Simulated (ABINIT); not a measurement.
# MgO (P6_3mc): a self-consistent loop beyond G0W0, cycle by cycle

How far does self-consistency move the gap of MgO (P6_3mc)?

Calculated with ABINIT 10.8.3; PBEsol and many-body steps on it, plane waves.

**1. Starting point**

It takes space group P6_3mc (No. 186, hexagonal). The conventional cell has a = 3.308 Å, b = 3.308 Å, c = 4.983 Å, α = 90.00°, β = 90.00°, γ = 120.00°. Nearest to Mg lie 4 O at 1.97 to 1.99 Å. Nearest to O lie 4 Mg at 1.97 to 1.99 Å. Farther neighbours and most contacts between anions are not listed.

The cell and positions are those that the Materials Project relaxed with its own functionals (PBE, PBE+U or r2SCAN), kept fixed. This is not the form that MgO usually takes at ambient conditions.

**2. Empty states on the mesh, 3×3×2 mesh, 79 bands**

This step: ABINIT 10.8.3; DFT, PBEsol, plane waves, norm-conserving pseudopotentials.

The sums over transitions need many empty states on a uniform mesh; this step solves for them.

Contents of run.abi:

```
acell 3*1.0 Angstrom
rprim 
  3.307786986490 0.000000000027 0.000000000000
  -1.653893493269 2.864627560595 0.000000000000
  0.000000000000 0.000000000000 4.982881670000
ntypat 2
znucl 12 8
natom 4
typat 1 1 2 2
xred 
  0.333333333333 0.666666666667 0.002159740000
  0.666666666667 0.333333333333 0.502159740000
  0.333333333333 0.666666666667 0.402440260000
  0.666666666667 0.333333333333 0.902440260000
pp_dirpath "pseudos"
pseudos "Mg.upf, O.upf"
ecut 38
ngkpt 3 3 2
nshiftk 1
shiftk 0 0 0
kptopt 1
chksymbreak 0
iscf -2
irdden 1
istwfk *1
nband 79
nbdbuf 6
tolwfr 1e-09
nstep 60
prtvol 0
indata_prefix "in"
outdata_prefix "out"
tmpdata_prefix "tmp"
```

Started as:

```sh
$ OMP_NUM_THREADS=1 mpirun -n 4 abinit run.abi > log
```

Numbers of over 12 decimals in the logs are rounded to 6 here.

Output:

```text
.Version 10.8.3 of ABINIT. v10.8.2 released Aug 2026.

 Symmetries : space group P6_3 m c (#186); Bravais hP (primitive hexag.)
[... echo of the input left out ...]
== DATASET  1 ==================================================================
-   mpi_nproc: 4, omp_nthreads: 1 (-1 if OMP is not activated)

--- !DatasetInfo
iteration_state: {dtset: 1, }
dimensions: {natom: 4, nkpt: 6, mband: 79, nsppol: 1, nspinor: 1, nspden: 1, mpw: 3588, }
cutoff_energies: {ecut:  38.0, pawecutdg:  -1.0, }
[...]
1.97660    2.00321    2.05915    2.05915    2.07488    2.07488    2.10377    2.10377
   2.13014    2.19403    2.21817    2.21817    2.25368    2.34272    2.35524    2.35524
   2.38301    2.38301    2.40675    2.44609    2.44625    2.45442    2.46449
 prteigrs : prtvol=0 or 1, do not print more k-points.

== END DATASET(S) ==============================================================
================================================================================

 -outvars: echo values of variables after computation  --------
            nband          79
             nkpt           6
          spgroup         186
 [... the other variables as echoed above ...]

 Calculation completed.
```

The job ended after 13 s (4 MPI ranks of Arm Neoverse V1, shared host; peak memory 0.28 GiB; 53 s of CPU time).

Numbers from this step:

```yaml
gap: 3.365 eV
k_of_the_valence_top: 0, 0, 0
k_of_the_conduction_bottom: 0, 0, 0
least_direct_gap: 3.365 eV
k_points_computed: 6
lowest_point_of_the_top_converged_band_above_the_valence_top: 59.8659 eV
```

On this mesh the gap is 3.365 eV.

The density comes from a self-consistent run that is not shown.

**3. Screening, 3×3×2 mesh, 73 bands, screening to 130.6 eV**

The RPA dielectric matrix is built and inverted for each q.

This step: RPA screening on PBEsol, plane waves, norm-conserving pseudopotentials.

Edit run.abi of step 2 so:

```diff
@@ -22,10 +22,11 @@
 chksymbreak 0
-iscf -2
-irdden 1
 istwfk *1
-nband 79
-nbdbuf 6
-tolwfr 1e-09
-nstep 60
-prtvol 0
+occopt 1
+irdwfk 1
+optdriver 3
+nband 73
+ecuteps 4.8
+inclvkb 2
+awtr 1
+symchi 1
 indata_prefix "in"
```

Output:

```text
.Version 10.8.3 of ABINIT. v10.8.2 released Aug 2026.

 Symmetries : space group P6_3 m c (#186); Bravais hP (primitive hexag.)
[... echo of the input left out ...]
== DATASET  1 ==================================================================
-   mpi_nproc: 4, omp_nthreads: 1 (-1 if OMP is not activated)

--- !DatasetInfo
iteration_state: {dtset: 1, }
dimensions: {natom: 4, nkpt: 6, mband: 73, nsppol: 1, nspinor: 1, nspden: 1, mpw: 3588, }
cutoff_energies: {ecut:  38.0, pawecutdg:  -1.0, }
electrons: {nelect:   3.20000000E+01, charge:   0.00000000E+00, occopt:   1.00000000E+00, tsmear:   1.00000000E-02, }

 SCREENING: Calculation of the susceptibility and dielectric matrices

 Based on a program developped by R.W. Godby, V. Olevano, G. Onida, and L. Reining.
 Incorporated in ABINIT by V. Olevano, G.-M. Rignanese, and M. Torrent.
.Using double precision arithmetic ; gwpc =  8

[... cell and pseudopotentials left out ...]
--------------------------------------------------------------------------------

 ==== K-mesh for the wavefunctions ====
 Number of points in the irreducible wedge :     6
[... list of points left out ...]
 Together with 12 symmetry operations and time-reversal symmetry
 yields    18 points in the full Brillouin Zone.

 ==== Q-mesh for the screening function ====
 Number of points in the irreducible wedge :     6
[... list of points left out ...]
 Together with 12 symmetry operations and time-reversal symmetry
 yields    18 points in the full Brillouin Zone.

 setmesh: FFT mesh size selected  =    24x   24x   36
          total number of points  =        20736

 vcoul_init : cutoff-mode = AUXILIARY_FUNCTION
 q-points for optical limit:   1
     1)      0.000010    0.000020    0.000030

- screening: taking advantage of time-reversal symmetry
- Maximum band index for partially occupied states nbvw = 16
- Remaining bands to be divided among processors   nbcw = 57
- Number of bands treated by each node ~14

 Number of electrons calculated from density =   32.0000; Expected =   32.0000
 average of density, n =  0.100431
 r_s =    1.3346
 omega_plasma =   30.5696 [eV]

 calculating chi0 at frequencies [eV] :
  1    0.000000E+00    0.000000E+00
  2    0.000000E+00    3.056956E+01

--------------------------------------------------------------------------------
  q-point number  1        q = ( 0.000000, 0.000000, 0.000000) [r.l.u.]
--------------------------------------------------------------------------------
[... chi0 elements left out ...]
 For q-point:  0.000010 0.000020 0.000030
  dielectric constant =   3.1589
  dielectric constant without local fields =   3.3918

  Average fulfillment of the sum rule on Im[epsilon] for q-point    1 :     42.54  [%]
[... wings left out ...]
  q-point number  2        q = ( 0.333333, 0.000000, 0.000000) [r.l.u.]
--------------------------------------------------------------------------------
[... chi0 elements left out ...]
  Average fulfillment of the sum rule on Im[epsilon] for q-point    2 :     48.48  [%]

 [... 4 further q-points ...]
```

Run time: 8.7 s. Hardware: 4 MPI ranks; peak memory 0.54 GiB; 35 s of CPU time.

Numbers from this step:

| Quantity | Value |
| --- | --- |
| ε∞ with local fields, on this mesh, along the program's q direction | 3.159 |
| the same without local fields | 3.392 |
| plasma frequency | 30.57 eV |
| plane waves in the screening matrix | 159 |

Local fields lower ε∞ by 7 %. On a Γ-centred mesh this coarse the value itself is usually too large, while a short band sum pulls it down.

**4. G0W0**

The self-energy is evaluated for the states that the input lists, and the levels follow from it, in one-shot runs by the linearised quasiparticle equation.

This step: G0W0 on PBEsol, plane waves, norm-conserving pseudopotentials.

Edit run.abi of step 3 so:

```diff
@@ -25,8 +25,15 @@
 irdwfk 1
-optdriver 3
+optdriver 4
 nband 73
+gwcalctyp 0
+ecutsigx 38
+symsigma 1
+nkptgw 1
+kptgw 
+  0.0000000000 0.0000000000 0.0000000000
+bdgw 
+  14 18
 ecuteps 4.8
-inclvkb 2
-awtr 1
-symchi 1
+irdscr 1
+ppmodel 1
 indata_prefix "in"
```

Output:

```text
.Version 10.8.3 of ABINIT. v10.8.2 released Aug 2026.

 Symmetries : space group P6_3 m c (#186); Bravais hP (primitive hexag.)
[... echo of the input left out ...]
== DATASET  1 ==================================================================
-   mpi_nproc: 4, omp_nthreads: 1 (-1 if OMP is not activated)

--- !DatasetInfo
iteration_state: {dtset: 1, }
dimensions: {natom: 4, nkpt: 6, mband: 73, nsppol: 1, nspinor: 1, nspden: 1, mpw: 3588, }
cutoff_energies: {ecut:  38.0, pawecutdg:  -1.0, }
electrons: {nelect:   3.20000000E+01, charge:   0.00000000E+00, occopt:   1.00000000E+00, tsmear:   1.00000000E-02, }

 SIGMA: Calculation of the GW corrections

 Based on a program developped by R.W. Godby, V. Olevano, G. Onida, and L. Reining.
 Incorporated in ABINIT by V. Olevano, G.-M. Rignanese, and M. Torrent.
.Using double precision arithmetic ; gwpc =  8

[... cell and pseudopotentials left out ...]
--------------------------------------------------------------------------------

 ==== K-mesh for the wavefunctions ====
 Number of points in the irreducible wedge :     6
[... list of points left out ...]
 Together with 12 symmetry operations and time-reversal symmetry
 yields    18 points in the full Brillouin Zone.

 ==== Q-mesh for screening function ====
 Number of points in the irreducible wedge :     6
[... list of points left out ...]
 Together with 12 symmetry operations and time-reversal symmetry
 yields    18 points in the full Brillouin Zone.

 vcoul_init : cutoff-mode = AUXILIARY_FUNCTION
 q-points for optical limit:   1
     1)      0.000010    0.000020    0.000030
 setmesh: FFT mesh size selected  =    32x   32x   54
          total number of points  =        55296

 Number of electrons calculated from density =   32.0000; Expected =   32.0000
 average of density, n =  0.100431
 r_s =    1.3346
 omega_plasma =   30.5696 [eV]

 === KS Band Gaps ===
  >>>> For spin  1
   Minimum direct gap =   3.3649 [eV], located at k-point      :   0.0000  0.0000  0.0000
   Fundamental gap    =   3.3649 [eV], Top of valence bands at :   0.0000  0.0000  0.0000
                                       Bottom of conduction at :   0.0000  0.0000  0.0000
 SIGMA fundamental parameters:
 PLASMON POLE MODEL  1
 number of plane-waves for SigmaX                 3549
 number of plane-waves for SigmaC and W            159
 number of plane-waves for wavefunctions          3549
 number of bands                                    73
 number of independent spin polarizations            1
 number of spinorial components                      1
 number of k-points in IBZ                           6
 number of q-points in IBZ                           6
 number of symmetry operations                      12
 number of k-points in BZ                           18
 number of q-points in BZ                           18
 number of frequencies for dSigma/dE                 9
 frequency step for dSigma/dE [eV]                0.25
 number of omega for Sigma on real axis              0
 max omega for Sigma on real axis  [eV]           0.00
 zcut for avoiding poles [eV]                     0.10

 EPSILON^-1 parameters (SCR file):
 dimension of the eps^-1 matrix on file            159
 dimension of the eps^-1 matrix used               159
 number of plane-waves for wavefunctions          3549
 number of bands                                    73
 number of q-points in IBZ                           6
 number of frequencies                               2
 number of real frequencies                          1
 number of imag frequencies                          1

 matrix elements of self-energy operator (all in [eV])

 Perturbative Calculation

--- !SelfEnergy_ee
iteration_state: {dtset: 1, }
kpoint     : [   0.000,    0.000,    0.000, ]
spin       : 1
KS_gap     :    3.365
QP_gap     :    5.309
Delta_QP_KS:    1.944
data: !SigmaeeData |
     Band     E0 <VxcDFT>   SigX SigC(E0)      Z dSigC/dE  Sig(E)    E-E0       E
       14   1.814 -19.089 -24.713   4.408   0.789  -0.267 -20.049  -0.959   0.855
       15   1.814 -19.089 -24.713   4.408   0.789  -0.267 -20.049  -0.959   0.855
       16   2.259 -19.448 -24.889   4.346   0.792  -0.262 -20.316  -0.868   1.391
       17   5.624 -10.879  -6.575  -3.042   0.853  -0.172  -9.802   1.076   6.700
       18  10.677 -10.754  -5.463  -3.606   0.854  -0.171  -9.315   1.439  12.116

== END DATASET(S) ==============================================================
================================================================================

 -outvars: echo values of variables after computation  --------
           etotal      0.0000000000E+00
            nband          73
             nkpt           6
          spgroup         186
 [... the other variables as echoed above ...]

 Calculation completed.
```

Wall time 3.1 s (4 MPI ranks); peak memory 0.31 GiB.

Numbers from this step:

| Item | Value |
| --- | --- |
| G0W0 gap on the points computed | 5.309 eV |
| starting gap on the mesh | 3.365 eV |
| k of the valence top | 0, 0, 0 |
| k of the conduction bottom | 0, 0, 0 |
| Z at the valence top | 0.792 |
| Z at the conduction bottom | 0.853 |
| least direct G0W0 gap on the computed points | 5.309 eV |

The gap on the mesh goes from 3.36 eV to 5.31 eV, a correction of +1.94 eV.

**5. evGW0, cycle 1**

This step: evGW0 on PBEsol, plane waves, norm-conserving pseudopotentials.

Edit run.abi of step 4 so:

```diff
@@ -27,10 +27,20 @@
 nband 73
-gwcalctyp 0
+gwcalctyp 10
 ecutsigx 38
 symsigma 1
-nkptgw 1
+nkptgw 6
 kptgw 
   0.0000000000 0.0000000000 0.0000000000
+  0.3333333333 0.0000000000 0.0000000000
+  0.3333333333 0.3333333333 0.0000000000
+  0.0000000000 0.0000000000 0.5000000000
+  0.3333333333 0.0000000000 0.5000000000
+  0.3333333333 0.3333333333 0.5000000000
 bdgw 
-  14 18
+  11 30
+  11 30
+  11 30
+  11 30
+  11 30
+  11 30
 ecuteps 4.8
```

Output:

```text
.Version 10.8.3 of ABINIT. v10.8.2 released Aug 2026.

 Symmetries : space group P6_3 m c (#186); Bravais hP (primitive hexag.)
[... echo of the input left out ...]
== DATASET  1 ==================================================================
-   mpi_nproc: 4, omp_nthreads: 1 (-1 if OMP is not activated)

--- !DatasetInfo
iteration_state: {dtset: 1, }
dimensions: {natom: 4, nkpt: 6, mband: 73, nsppol: 1, nspinor: 1, nspden: 1, mpw: 3588, }
cutoff_energies: {ecut:  38.0, pawecutdg:  -1.0, }
electrons: {nelect:   3.20000000E+01, charge:   0.00000000E+00, occopt:   1.00000000E+00, tsmear:   1.00000000E-02, }

 SIGMA: Calculation of the GW corrections

 Based on a program developped by R.W. Godby, V. Olevano, G. Onida, and L. Reining.
 Incorporated in ABINIT by V. Olevano, G.-M. Rignanese, and M. Torrent.
.Using double precision arithmetic ; gwpc =  8

[... cell and pseudopotentials left out ...]
--------------------------------------------------------------------------------

 ==== K-mesh for the wavefunctions ====
 Number of points in the irreducible wedge :     6
[... list of points left out ...]
 Together with 12 symmetry operations and time-reversal symmetry
 yields    18 points in the full Brillouin Zone.

 ==== Q-mesh for screening function ====
 Number of points in the irreducible wedge :     6
[... list of points left out ...]
 Together with 12 symmetry operations and time-reversal symmetry
 yields    18 points in the full Brillouin Zone.

 vcoul_init : cutoff-mode = AUXILIARY_FUNCTION
 q-points for optical limit:   1
     1)      0.000010    0.000020    0.000030
 setmesh: FFT mesh size selected  =    32x   32x   54
          total number of points  =        55296

 Number of electrons calculated from density =   32.0000; Expected =   32.0000
[...]
KS_gap     :    7.865
QP_gap     :   10.310
Delta_QP_KS:    2.445
data: !SigmaeeData |
     Band     E_DFT   <VxcDFT>   E(N-1)  <Hhartree>   SigX  SigC[E(N-1)]    Z     dSigC/dE  Sig[E(N)]  DeltaE  E(N)_pert E(N)_diago
[...]
--- !SelfEnergy_ee
iteration_state: {dtset: 1, }
kpoint     : [   0.333,    0.333,    0.500, ]
spin       : 1
KS_gap     :    8.720
QP_gap     :   11.140
Delta_QP_KS:    2.420
data: !SigmaeeData |
     Band     E_DFT   <VxcDFT>   E(N-1)  <Hhartree>   SigX  SigC[E(N-1)]    Z     dSigC/dE  Sig[E(N)]  DeltaE  E(N)_pert E(N)_diago
[...]
29    26.196   -11.946    26.196    38.142    -4.413    -5.033     0.817    -0.224    -9.903     2.043    28.239    28.696
       30    26.196   -11.946    26.196    38.142    -4.413    -5.033     0.817    -0.224    -9.903     2.043    28.239    28.696

 New Fermi energy :        1.478962E-01 Ha ,    4.024461E+00 eV

 === QP Band Gaps ===
  >>>> For spin  1
   Minimum direct gap =   5.7220 [eV], located at k-point      :   0.0000  0.0000  0.0000
   Fundamental gap    =   5.7220 [eV], Top of valence bands at :   0.0000  0.0000  0.0000
                                       Bottom of conduction at :   0.0000  0.0000  0.0000

 writing QP data on file : out_QPS

 Convergence of QP corrections
 >>>>> For spin  1 <<<<<
.  kptgw no:  1; Maximum DeltaE = (   1.076  -0.000) for band index: 17
.  kptgw no:  2; Maximum DeltaE = (  -1.221  -0.000) for band index: 13
.  kptgw no:  3; Maximum DeltaE = (   1.591   0.000) for band index: 17
.  kptgw no:  4; Maximum DeltaE = (  -0.994  -0.000) for band index: 15
.  kptgw no:  5; Maximum DeltaE = (  -1.356   0.000) for band index: 12
.  kptgw no:  6; Maximum DeltaE = (  -1.333   0.000) for band index: 12

== END DATASET(S) ==============================================================
================================================================================

 -outvars: echo values of variables after computation  --------
           etotal      0.0000000000E+00
            nband          73
             nkpt           6
          spgroup         186
 [... the other variables as echoed above ...]

 Calculation completed.
```

Run time: 34 s. Hardware: 4 MPI ranks; peak memory 0.92 GiB; 2.3 min of CPU time.

This step gave:

| Item | Value |
| --- | --- |
| quasiparticle gap on the mesh | 5.722 eV |
| gap of the density functional on the mesh | 3.365 eV |
| k of the valence top | 0, 0, 0 |
| k of the conduction bottom | 0, 0, 0 |
| Z at the valence top | 0.792 |
| Z at the conduction bottom | 0.853 |
| least direct quasiparticle gap on the computed points | 5.722 eV |

Against G0W0 in ABINIT (3×3×2 mesh, 73 bands, screening to 130.6 eV, Godby-Needs plasmon pole), the gap moves by +0.413 eV. This first cycle still uses the starting levels; it takes the full correction, at all points of the mesh, and its linearised value is 5.309 eV.

**6. evGW0, cycle 2**

The corrected levels of the last cycle go back in.

Edit run.abi of step 5 so:

```diff
@@ -48,2 +48,3 @@
 ppmodel 1
+irdqps 1
 indata_prefix "in"
```

Output:

```text
.Version 10.8.3 of ABINIT. v10.8.2 released Aug 2026.

 Symmetries : space group P6_3 m c (#186); Bravais hP (primitive hexag.)
[... echo of the input left out ...]
== DATASET  1 ==================================================================
-   mpi_nproc: 4, omp_nthreads: 1 (-1 if OMP is not activated)

--- !DatasetInfo
iteration_state: {dtset: 1, }
dimensions: {natom: 4, nkpt: 6, mband: 73, nsppol: 1, nspinor: 1, nspden: 1, mpw: 3588, }
cutoff_energies: {ecut:  38.0, pawecutdg:  -1.0, }
[...]
.  kptgw no:  4; Maximum DeltaE = (  -0.106  -0.016) for band index:  1
.  kptgw no:  5; Maximum DeltaE = (  -0.086  -0.000) for band index: 19
.  kptgw no:  6; Maximum DeltaE = (   0.119   0.010) for band index: 11

== END DATASET(S) ==============================================================
================================================================================

 -outvars: echo values of variables after computation  --------
           etotal      0.0000000000E+00
            nband          73
             nkpt           6
          spgroup         186
 [... the other variables as echoed above ...]

 Calculation completed.
```

The job ended after 34 s (4 MPI ranks; peak memory 0.92 GiB).

This step gave:

```
quasiparticle gap on the mesh                         : 5.654 eV
gap of the density functional on the mesh             : 3.365 eV
k of the valence top                                  : 0, 0, 0
k of the conduction bottom                            : 0, 0, 0
least direct quasiparticle gap on the computed points : 5.654 eV
```

Against the cycle before, the gap moves by −0.068 eV.

**7. evGW0, cycle 3**

run.abi is that of step 6.

Output:

```text
.Version 10.8.3 of ABINIT. v10.8.2 released Aug 2026.

 Symmetries : space group P6_3 m c (#186); Bravais hP (primitive hexag.)
[... echo of the input left out ...]
== DATASET  1 ==================================================================
-   mpi_nproc: 4, omp_nthreads: 1 (-1 if OMP is not activated)

--- !DatasetInfo
iteration_state: {dtset: 1, }
dimensions: {natom: 4, nkpt: 6, mband: 73, nsppol: 1, nspinor: 1, nspden: 1, mpw: 3588, }
cutoff_energies: {ecut:  38.0, pawecutdg:  -1.0, }
[...]
.  kptgw no:  4; Maximum DeltaE = (   0.006   0.000) for band index: 17
.  kptgw no:  5; Maximum DeltaE = (   0.005  -0.000) for band index: 19
.  kptgw no:  6; Maximum DeltaE = (  -0.000  -0.000) for band index: 19

== END DATASET(S) ==============================================================
================================================================================

 -outvars: echo values of variables after computation  --------
           etotal      0.0000000000E+00
            nband          73
             nkpt           6
          spgroup         186
 [... the other variables as echoed above ...]

 Calculation completed.
```

It took 34 s on 4 MPI ranks; peak memory 0.92 GiB.

This step gave:

| Property | Result |
| --- | --- |
| quasiparticle gap on the mesh | 5.649 eV |
| gap of the density functional on the mesh | 3.365 eV |
| k of the valence top | 0, 0, 0 |
| k of the conduction bottom | 0, 0, 0 |
| least direct quasiparticle gap on the computed points | 5.649 eV |

Against the cycle before, the gap moves by −0.005 eV.

[end of part 1 of 3]

[Paths, hosts, dates, memory and timing lines, banners, echoed tables and standing remarks are left out of the program output.]

[Logs are printed without paths, hosts, clocks, repeated set-up lines and the standing remarks that a program may print on its own settings, such as how far it seeks lower states.]

[Runs of the session that timed out or met a known fault of the program may be left out.]

[Hosts, paths, dates, database ids (printed as entryN), source tags and the programs' standing remarks are cut or masked in the printed files.]

[G0W0 gaps are taken among the corrected bands and points alone; a level outside them can change the order at an edge.]

[Where the unnamed code stands beside ABINIT at settings called matched, ABINIT's density can come from a denser mesh and the files from another edition; pairs whose starting gaps differed by over 0.03 eV were left out, so agreement reads better than it is.]
